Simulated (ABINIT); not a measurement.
## Ag2S (P2_1/c): G0W0 on several meshes in ABINIT

Wanted: mesh dependence and cost of G0W0 for Ag2S (P2_1/c).

Main program and level: ABINIT 10.8.3; LDA and many-body steps on it, plane waves.

## 1. Set-up

The structure is monoclinic, space group P2_1/c (No. 14). The conventional cell has a = 4.231 Å, b = 6.930 Å, c = 8.290 Å, α = 90.00°, β = 110.70°, γ = 90.00°. Ag has 3 S at 2.48 to 3.03 Å nearest. Nearest to Ag lie 4 S at 2.55 to 2.99 Å. Nearest to S lie 7 Ag at 2.48 to 3.03 Å. Farther neighbours and most contacts between anions are not listed.

The cell and positions come from the Crystallography Open Database and are kept as given unless a step says otherwise.

## 2. Empty states on the mesh, 2×2×2 mesh, 501 bands

This step: ABINIT 10.8.3; DFT, LDA, plane waves, norm-conserving pseudopotentials.

The sums over transitions need many empty states on a uniform mesh; this step solves for them.

Contents of run.abi:

```
acell 3*1.0 Angstrom
rprim 
  4.231000000000 0.000000000000 0.000000000000
  0.000000000000 6.930000000000 -0.000000000000
  -2.930223643900 -0.000000000000 7.755264427900
ntypat 2
znucl 47 16
natom 12
typat 1 1 1 1 1 1 1 1 2 2 2 2
xred 
  0.456200000000 0.983100000000 0.692500000000
  0.543800000000 0.483100000000 0.807500000000
  0.543800000000 0.016900000000 0.307500000000
  0.456200000000 0.516900000000 0.192500000000
  0.853500000000 0.678700000000 0.563800000000
  0.146500000000 0.178700000000 0.936200000000
  0.146500000000 0.321300000000 0.436200000000
  0.853500000000 0.821300000000 0.063800000000
  0.238800000000 0.762000000000 0.869400000000
  0.761200000000 0.262000000000 0.630600000000
  0.761200000000 0.238000000000 0.130600000000
  0.238800000000 0.738000000000 0.369400000000
pp_dirpath "pseudos"
pseudos "Ag.upf, S.upf"
ecut 39
ngkpt 2 2 2
nshiftk 1
shiftk 0 0 0
kptopt 1
chksymbreak 0
iscf -2
irdden 1
istwfk *1
nband 501
nbdbuf 44
tolwfr 1e-09
nstep 60
prtvol 0
indata_prefix "in"
outdata_prefix "out"
tmpdata_prefix "tmp"
```

The run is started by

```console
> OMP_NUM_THREADS=2 mpirun -n 8 abinit run.abi > log
```

Numbers of over 12 decimals in the logs are rounded to 6 here.

The program printed:

```text
.Version 10.8.3 of ABINIT. v10.8.2 released Aug 2026.

 Symmetries : space group P2_1/c (# 14); Bravais mP (primitive monocl.)
[... echo of the input left out ...]
== DATASET  1 ==================================================================
-   mpi_nproc: 8, omp_nthreads: 2 (-1 if OMP is not activated)

--- !DatasetInfo
iteration_state: {dtset: 1, }
dimensions: {natom: 12, nkpt: 8, mband: 501, nsppol: 1, nspinor: 1, nspden: 1, mpw: 17888, }
cutoff_energies: {ecut:  39.0, pawecutdg:  -1.0, }
[...]
3.01839    3.02257    3.02452    3.02891    3.02991    3.03473    3.03978    3.04243
   3.04375    3.04571    3.06017    3.06624    3.07006    3.08073    3.08499    3.09220
   3.09871    3.10490    3.10836    3.11006    3.11750
 prteigrs : prtvol=0 or 1, do not print more k-points.

== END DATASET(S) ==============================================================
================================================================================

 -outvars: echo values of variables after computation  --------
            nband         501
             nkpt           8
          spgroup          14
 [... the other variables as echoed above ...]

 Calculation completed.
```

Wall time 9.4 min (8 MPI ranks of Arm Neoverse V1, shared host); peak memory 2.3 GiB.

Numbers from this step:

* gap: 0.5989 eV
* k of the valence top: 0, 0, 0
* k of the conduction bottom: 0, 0, 0
* least direct gap: 0.5989 eV
* k points computed: 8
* lowest point of the top converged band, above the valence top: 70.9692 eV

On this mesh the gap is 0.599 eV.

The density comes from a self-consistent run that is not shown.

## 3. Screening, 2×2×2 mesh, 238 bands, screening to 114.3 eV

The RPA dielectric matrix is built and inverted for each q.

This step: RPA screening on LDA, plane waves, norm-conserving pseudopotentials.

run.abi: that of step 2 with these lines changed.

```diff
@@ -30,10 +30,11 @@
 chksymbreak 0
-iscf -2
-irdden 1
 istwfk *1
-nband 501
-nbdbuf 44
-tolwfr 1e-09
-nstep 60
-prtvol 0
+occopt 1
+irdwfk 1
+optdriver 3
+nband 238
+ecuteps 4.2
+inclvkb 2
+awtr 1
+symchi 1
 indata_prefix "in"
@@ -41 +42,2 @@
 tmpdata_prefix "tmp"
+gwmem 10
```

The run is started by

```console
> OMP_NUM_THREADS=1 mpirun -n 16 abinit run.abi > log
```

The program printed:

```text
.Version 10.8.3 of ABINIT. v10.8.2 released Aug 2026.

 Symmetries : space group P2_1/c (# 14); Bravais mP (primitive monocl.)
[... echo of the input left out ...]
== DATASET  1 ==================================================================
-   mpi_nproc: 16, omp_nthreads: 1 (-1 if OMP is not activated)

--- !DatasetInfo
iteration_state: {dtset: 1, }
dimensions: {natom: 12, nkpt: 8, mband: 238, nsppol: 1, nspinor: 1, nspden: 1, mpw: 17888, }
cutoff_energies: {ecut:  39.0, pawecutdg:  -1.0, }
electrons: {nelect:   1.76000000E+02, charge:   0.00000000E+00, occopt:   1.00000000E+00, tsmear:   1.00000000E-02, }

 SCREENING: Calculation of the susceptibility and dielectric matrices

 Based on a program developped by R.W. Godby, V. Olevano, G. Onida, and L. Reining.
 Incorporated in ABINIT by V. Olevano, G.-M. Rignanese, and M. Torrent.
.Using double precision arithmetic ; gwpc =  8

[... cell and pseudopotentials left out ...]
--------------------------------------------------------------------------------

 ==== K-mesh for the wavefunctions ====
 Number of points in the irreducible wedge :     8
[... list of points left out ...]
 Together with  4 symmetry operations and time-reversal symmetry
 yields     8 points in the full Brillouin Zone.

 ==== Q-mesh for the screening function ====
 Number of points in the irreducible wedge :     8
[... list of points left out ...]
 Together with  4 symmetry operations and time-reversal symmetry
 yields     8 points in the full Brillouin Zone.

 setmesh: FFT mesh size selected  =    27x   50x   60
          total number of points  =        81000

 vcoul_init : cutoff-mode = AUXILIARY_FUNCTION
 q-points for optical limit:   1
     1)      0.000010    0.000020    0.000030

- screening: taking advantage of time-reversal symmetry
- Maximum band index for partially occupied states nbvw = 88
- Remaining bands to be divided among processors   nbcw = 150
- Number of bands treated by each node ~9

 Number of electrons calculated from density =  176.0000; Expected =  176.0000
 average of density, n =  0.114695
 r_s =    1.2768
 omega_plasma =   32.6683 [eV]

 calculating chi0 at frequencies [eV] :
  1    0.000000E+00    0.000000E+00
  2    0.000000E+00    3.266835E+01

--------------------------------------------------------------------------------
  q-point number  1        q = ( 0.000000, 0.000000, 0.000000) [r.l.u.]
--------------------------------------------------------------------------------
[... chi0 elements left out ...]
 For q-point:  0.000010 0.000020 0.000030
  dielectric constant =  30.5308
  dielectric constant without local fields =  32.4189

  Average fulfillment of the sum rule on Im[epsilon] for q-point    1 :     37.57  [%]
[... wings left out ...]
  q-point number  2        q = ( 0.500000, 0.000000, 0.000000) [r.l.u.]
--------------------------------------------------------------------------------
[... chi0 elements left out ...]
  Average fulfillment of the sum rule on Im[epsilon] for q-point    2 :     38.61  [%]

 [... 6 further q-points ...]
```

Run time: 7.5 min. Hardware: 16 MPI ranks; peak memory 8.7 GiB; 2 h of CPU time.

This step gave:

| Quantity | Value |
| --- | --- |
| ε∞ with local fields, on this mesh, along the program's q direction | 30.53 |
| the same without local fields | 32.42 |
| plasma frequency | 32.67 eV |
| plane waves in the screening matrix | 631 |

Local fields lower ε∞ by 6 %. On a Γ-centred mesh this coarse the value itself is usually too large, while a short band sum pulls it down.

## 4. 2×2×2

The self-energy is evaluated for the states that the input lists, and the levels follow from it, in one-shot runs by the linearised quasiparticle equation.

This step: G0W0 on LDA, plane waves, norm-conserving pseudopotentials.

run.abi: that of step 3 with these lines changed.

```diff
@@ -33,8 +33,15 @@
 irdwfk 1
-optdriver 3
+optdriver 4
 nband 238
+gwcalctyp 0
+ecutsigx 39
+symsigma 1
+nkptgw 1
+kptgw 
+  0.0000000000 0.0000000000 0.0000000000
+bdgw 
+  87 90
 ecuteps 4.2
-inclvkb 2
-awtr 1
-symchi 1
+irdscr 1
+ppmodel 1
 indata_prefix "in"
```

The program printed:

```text
.Version 10.8.3 of ABINIT. v10.8.2 released Aug 2026.

 Symmetries : space group P2_1/c (# 14); Bravais mP (primitive monocl.)
[... echo of the input left out ...]
== DATASET  1 ==================================================================
-   mpi_nproc: 16, omp_nthreads: 1 (-1 if OMP is not activated)

--- !DatasetInfo
iteration_state: {dtset: 1, }
dimensions: {natom: 12, nkpt: 8, mband: 238, nsppol: 1, nspinor: 1, nspden: 1, mpw: 17888, }
cutoff_energies: {ecut:  39.0, pawecutdg:  -1.0, }
electrons: {nelect:   1.76000000E+02, charge:   0.00000000E+00, occopt:   1.00000000E+00, tsmear:   1.00000000E-02, }

 SIGMA: Calculation of the GW corrections

 Based on a program developped by R.W. Godby, V. Olevano, G. Onida, and L. Reining.
 Incorporated in ABINIT by V. Olevano, G.-M. Rignanese, and M. Torrent.
.Using double precision arithmetic ; gwpc =  8

[... cell and pseudopotentials left out ...]
--------------------------------------------------------------------------------

 ==== K-mesh for the wavefunctions ====
 Number of points in the irreducible wedge :     8
[... list of points left out ...]
 Together with  4 symmetry operations and time-reversal symmetry
 yields     8 points in the full Brillouin Zone.

 ==== Q-mesh for screening function ====
 Number of points in the irreducible wedge :     8
[... list of points left out ...]
 Together with  4 symmetry operations and time-reversal symmetry
 yields     8 points in the full Brillouin Zone.

 vcoul_init : cutoff-mode = AUXILIARY_FUNCTION
 q-points for optical limit:   1
     1)      0.000010    0.000020    0.000030
 setmesh: FFT mesh size selected  =    48x   80x   90
          total number of points  =       345600

 Number of electrons calculated from density =  176.0000; Expected =  176.0000
 average of density, n =  0.114695
 r_s =    1.2768
 omega_plasma =   32.6683 [eV]

 === KS Band Gaps ===
  >>>> For spin  1
   Minimum direct gap =   0.5989 [eV], located at k-point      :   0.0000  0.0000  0.0000
   Fundamental gap    =   0.5989 [eV], Top of valence bands at :   0.0000  0.0000  0.0000
                                       Bottom of conduction at :   0.0000  0.0000  0.0000
 SIGMA fundamental parameters:
 PLASMON POLE MODEL  1
 number of plane-waves for SigmaX                17831
 number of plane-waves for SigmaC and W            631
 number of plane-waves for wavefunctions         17831
 number of bands                                   238
 number of independent spin polarizations            1
 number of spinorial components                      1
 number of k-points in IBZ                           8
 number of q-points in IBZ                           8
 number of symmetry operations                       4
 number of k-points in BZ                            8
 number of q-points in BZ                            8
 number of frequencies for dSigma/dE                 9
 frequency step for dSigma/dE [eV]                0.25
 number of omega for Sigma on real axis              0
 max omega for Sigma on real axis  [eV]           0.00
 zcut for avoiding poles [eV]                     0.10

 EPSILON^-1 parameters (SCR file):
 dimension of the eps^-1 matrix on file            631
 dimension of the eps^-1 matrix used               631
 number of plane-waves for wavefunctions         17831
 number of bands                                   238
 number of q-points in IBZ                           8
 number of frequencies                               2
 number of real frequencies                          1
 number of imag frequencies                          1

 matrix elements of self-energy operator (all in [eV])

 Perturbative Calculation

--- !SelfEnergy_ee
iteration_state: {dtset: 1, }
kpoint     : [   0.000,    0.000,    0.000, ]
spin       : 1
KS_gap     :    0.599
QP_gap     :    0.961
Delta_QP_KS:    0.363
data: !SigmaeeData |
     Band     E0 <VxcDFT>   SigX SigC(E0)      Z dSigC/dE  Sig(E)    E-E0       E
       87   7.115 -19.201 -22.420   3.585   0.789  -0.268 -18.912   0.289   7.404
       88   7.206 -18.795 -21.350   3.000   0.791  -0.264 -18.443   0.352   7.557
       89   7.805 -18.430 -16.909  -0.625   0.797  -0.255 -17.716   0.714   8.519
       90   8.089 -13.330  -9.422  -2.719   0.817  -0.224 -12.359   0.971   9.060

== END DATASET(S) ==============================================================
================================================================================

 -outvars: echo values of variables after computation  --------
           etotal      0.0000000000E+00
            nband         238
             nkpt           8
          spgroup          14
 [... the other variables as echoed above ...]

 Calculation completed.
```

Wall time 18 s (16 MPI ranks); peak memory 5.9 GiB; 4.7 min of CPU time.

Numbers from this step:

```
G0W0 gap on the points computed              : 0.9620 eV
starting gap on the mesh                     : 0.5989 eV
k of the valence top                         : 0, 0, 0
k of the conduction bottom                   : 0, 0, 0
Z at the valence top                         : 0.791
Z at the conduction bottom                   : 0.797
least direct G0W0 gap on the computed points : 0.9620 eV
```

The gap on the mesh goes from 0.60 eV to 0.96 eV, a correction of +0.36 eV.

## 5. Empty states on the mesh, 2×1×1 mesh, 260 bands

This step: DFT, LDA, plane waves, norm-conserving pseudopotentials.

run.abi: that of step 4 with these lines changed.

```diff
@@ -25,3 +25,3 @@
 ecut 39
-ngkpt 2 2 2
+ngkpt 2 1 1
 nshiftk 1
@@ -30,18 +30,10 @@
 chksymbreak 0
+iscf -2
+irdden 1
 istwfk *1
-occopt 1
-irdwfk 1
-optdriver 4
-nband 238
-gwcalctyp 0
-ecutsigx 39
-symsigma 1
-nkptgw 1
-kptgw 
-  0.0000000000 0.0000000000 0.0000000000
-bdgw 
-  87 90
-ecuteps 4.2
-irdscr 1
-ppmodel 1
+nband 260
+nbdbuf 22
+tolwfr 1e-09
+nstep 60
+prtvol 0
 indata_prefix "in"
@@ -49,2 +41 @@
 tmpdata_prefix "tmp"
-gwmem 10
```

The run is started by

```console
> OMP_NUM_THREADS=8 mpirun -n 2 abinit run.abi > log
```

The program printed:

```text
.Version 10.8.3 of ABINIT. v10.8.2 released Aug 2026.

 Symmetries : space group P2_1/c (# 14); Bravais mP (primitive monocl.)
[... echo of the input left out ...]
== DATASET  1 ==================================================================
-   mpi_nproc: 2, omp_nthreads: 8 (-1 if OMP is not activated)

--- !DatasetInfo
iteration_state: {dtset: 1, }
dimensions: {natom: 12, nkpt: 2, mband: 260, nsppol: 1, nspinor: 1, nspden: 1, mpw: 17838, }
cutoff_energies: {ecut:  39.0, pawecutdg:  -1.0, }
[...]
1.66779    1.67128    1.67454    1.67758    1.68523    1.68678    1.69672    1.71333
   1.72282    1.72753    1.72921    1.72984    1.74126    1.74192    1.74953    1.76142
   1.76218    1.77879    1.78591    1.79480
 prteigrs : prtvol=0 or 1, do not print more k-points.

== END DATASET(S) ==============================================================
================================================================================

 -outvars: echo values of variables after computation  --------
            nband         260
             nkpt           2
          spgroup          14
 [... the other variables as echoed above ...]

 Calculation completed.
```

It took 2 min on 2 MPI ranks; peak memory 0.42 GiB; 12 min of CPU time.

Numbers from this step:

| Quantity | Value |
| --- | --- |
| gap | 0.5989 eV |
| k of the valence top | 0, 0, 0 |
| k of the conduction bottom | 0, 0, 0 |
| least direct gap | 0.5989 eV |
| k points computed | 2 |
| lowest point of the top converged band, above the valence top | 37.39 eV |

On this mesh the gap is 0.599 eV.

## 6. Screening, 2×1×1 mesh, 238 bands, screening to 114.3 eV

This step: RPA screening on LDA, plane waves, norm-conserving pseudopotentials.

run.abi: that of step 5 with these lines changed.

```diff
@@ -30,10 +30,11 @@
 chksymbreak 0
-iscf -2
-irdden 1
 istwfk *1
-nband 260
-nbdbuf 22
-tolwfr 1e-09
-nstep 60
-prtvol 0
+occopt 1
+irdwfk 1
+optdriver 3
+nband 238
+ecuteps 4.2
+inclvkb 2
+awtr 1
+symchi 1
 indata_prefix "in"
```

The run is started by

```console
> OMP_NUM_THREADS=1 mpirun -n 16 abinit run.abi > log
```

The program printed:

```text
.Version 10.8.3 of ABINIT. v10.8.2 released Aug 2026.

 Symmetries : space group P2_1/c (# 14); Bravais mP (primitive monocl.)
[... echo of the input left out ...]
== DATASET  1 ==================================================================
-   mpi_nproc: 16, omp_nthreads: 1 (-1 if OMP is not activated)

--- !DatasetInfo
iteration_state: {dtset: 1, }
dimensions: {natom: 12, nkpt: 2, mband: 238, nsppol: 1, nspinor: 1, nspden: 1, mpw: 17838, }
cutoff_energies: {ecut:  39.0, pawecutdg:  -1.0, }
electrons: {nelect:   1.76000000E+02, charge:   0.00000000E+00, occopt:   1.00000000E+00, tsmear:   1.00000000E-02, }

 SCREENING: Calculation of the susceptibility and dielectric matrices

 Based on a program developped by R.W. Godby, V. Olevano, G. Onida, and L. Reining.
 Incorporated in ABINIT by V. Olevano, G.-M. Rignanese, and M. Torrent.
.Using double precision arithmetic ; gwpc =  8

[... cell and pseudopotentials left out ...]
--------------------------------------------------------------------------------

 ==== K-mesh for the wavefunctions ====
 Number of points in the irreducible wedge :     2
[... list of points left out ...]
 Together with  4 symmetry operations and time-reversal symmetry
 yields     2 points in the full Brillouin Zone.

 ==== Q-mesh for the screening function ====
 Number of points in the irreducible wedge :     2
[... list of points left out ...]
 Together with  4 symmetry operations and time-reversal symmetry
 yields     2 points in the full Brillouin Zone.

 setmesh: FFT mesh size selected  =    27x   50x   60
          total number of points  =        81000

 vcoul_init : cutoff-mode = AUXILIARY_FUNCTION
 q-points for optical limit:   1
     1)      0.000010    0.000020    0.000030

- screening: taking advantage of time-reversal symmetry
- Maximum band index for partially occupied states nbvw = 88
- Remaining bands to be divided among processors   nbcw = 150
- Number of bands treated by each node ~9

 Number of electrons calculated from density =  176.0000; Expected =  176.0000
 average of density, n =  0.114695
 r_s =    1.2768
 omega_plasma =   32.6683 [eV]

 calculating chi0 at frequencies [eV] :
  1    0.000000E+00    0.000000E+00
  2    0.000000E+00    3.266835E+01

--------------------------------------------------------------------------------
  q-point number  1        q = ( 0.000000, 0.000000, 0.000000) [r.l.u.]
--------------------------------------------------------------------------------
[... chi0 elements left out ...]
 For q-point:  0.000010 0.000020 0.000030
  dielectric constant =  53.9855
  dielectric constant without local fields =  64.3233

  Average fulfillment of the sum rule on Im[epsilon] for q-point    1 :     37.63  [%]
[... wings left out ...]
  q-point number  2        q = ( 0.500000, 0.000000, 0.000000) [r.l.u.]
--------------------------------------------------------------------------------
[... chi0 elements left out ...]
  Average fulfillment of the sum rule on Im[epsilon] for q-point    2 :     38.67  [%]

== END DATASET(S) ==============================================================
================================================================================

 -outvars: echo values of variables after computation  --------
           etotal      0.0000000000E+00
            nband         238
             nkpt           2
          spgroup          14
 [... the other variables as echoed above ...]

 Calculation completed.
```

Wall time 72 s (16 MPI ranks); peak memory 9.7 GiB; 19 min of CPU time.

This step gave:

```
ε∞ with local fields, on this mesh, along the program's q direction : 53.99
the same without local fields                                       : 64.32
plasma frequency                                                    : 32.67 eV
plane waves in the screening matrix                                 : 631
```

[end of part 1 of 2]

[Paths, hosts, dates, memory and timing lines, banners, echoed tables and standing remarks are left out of the program output.]

[Logs are printed without paths, hosts, clocks, repeated set-up lines and the standing remarks that a program may print on its own settings, such as how far it seeks lower states.]

[Runs of the session that timed out or met a known fault of the program may be left out.]

[Hosts, paths, dates, database ids (printed as entryN), source tags and the programs' standing remarks are cut or masked in the printed files.]

[G0W0 gaps are taken among the corrected bands and points alone; a level outside them can change the order at an edge.]

[Where the unnamed code stands beside ABINIT at settings called matched, ABINIT's density can come from a denser mesh and the files from another edition; pairs whose starting gaps differed by over 0.03 eV were left out, so agreement reads better than it is.]
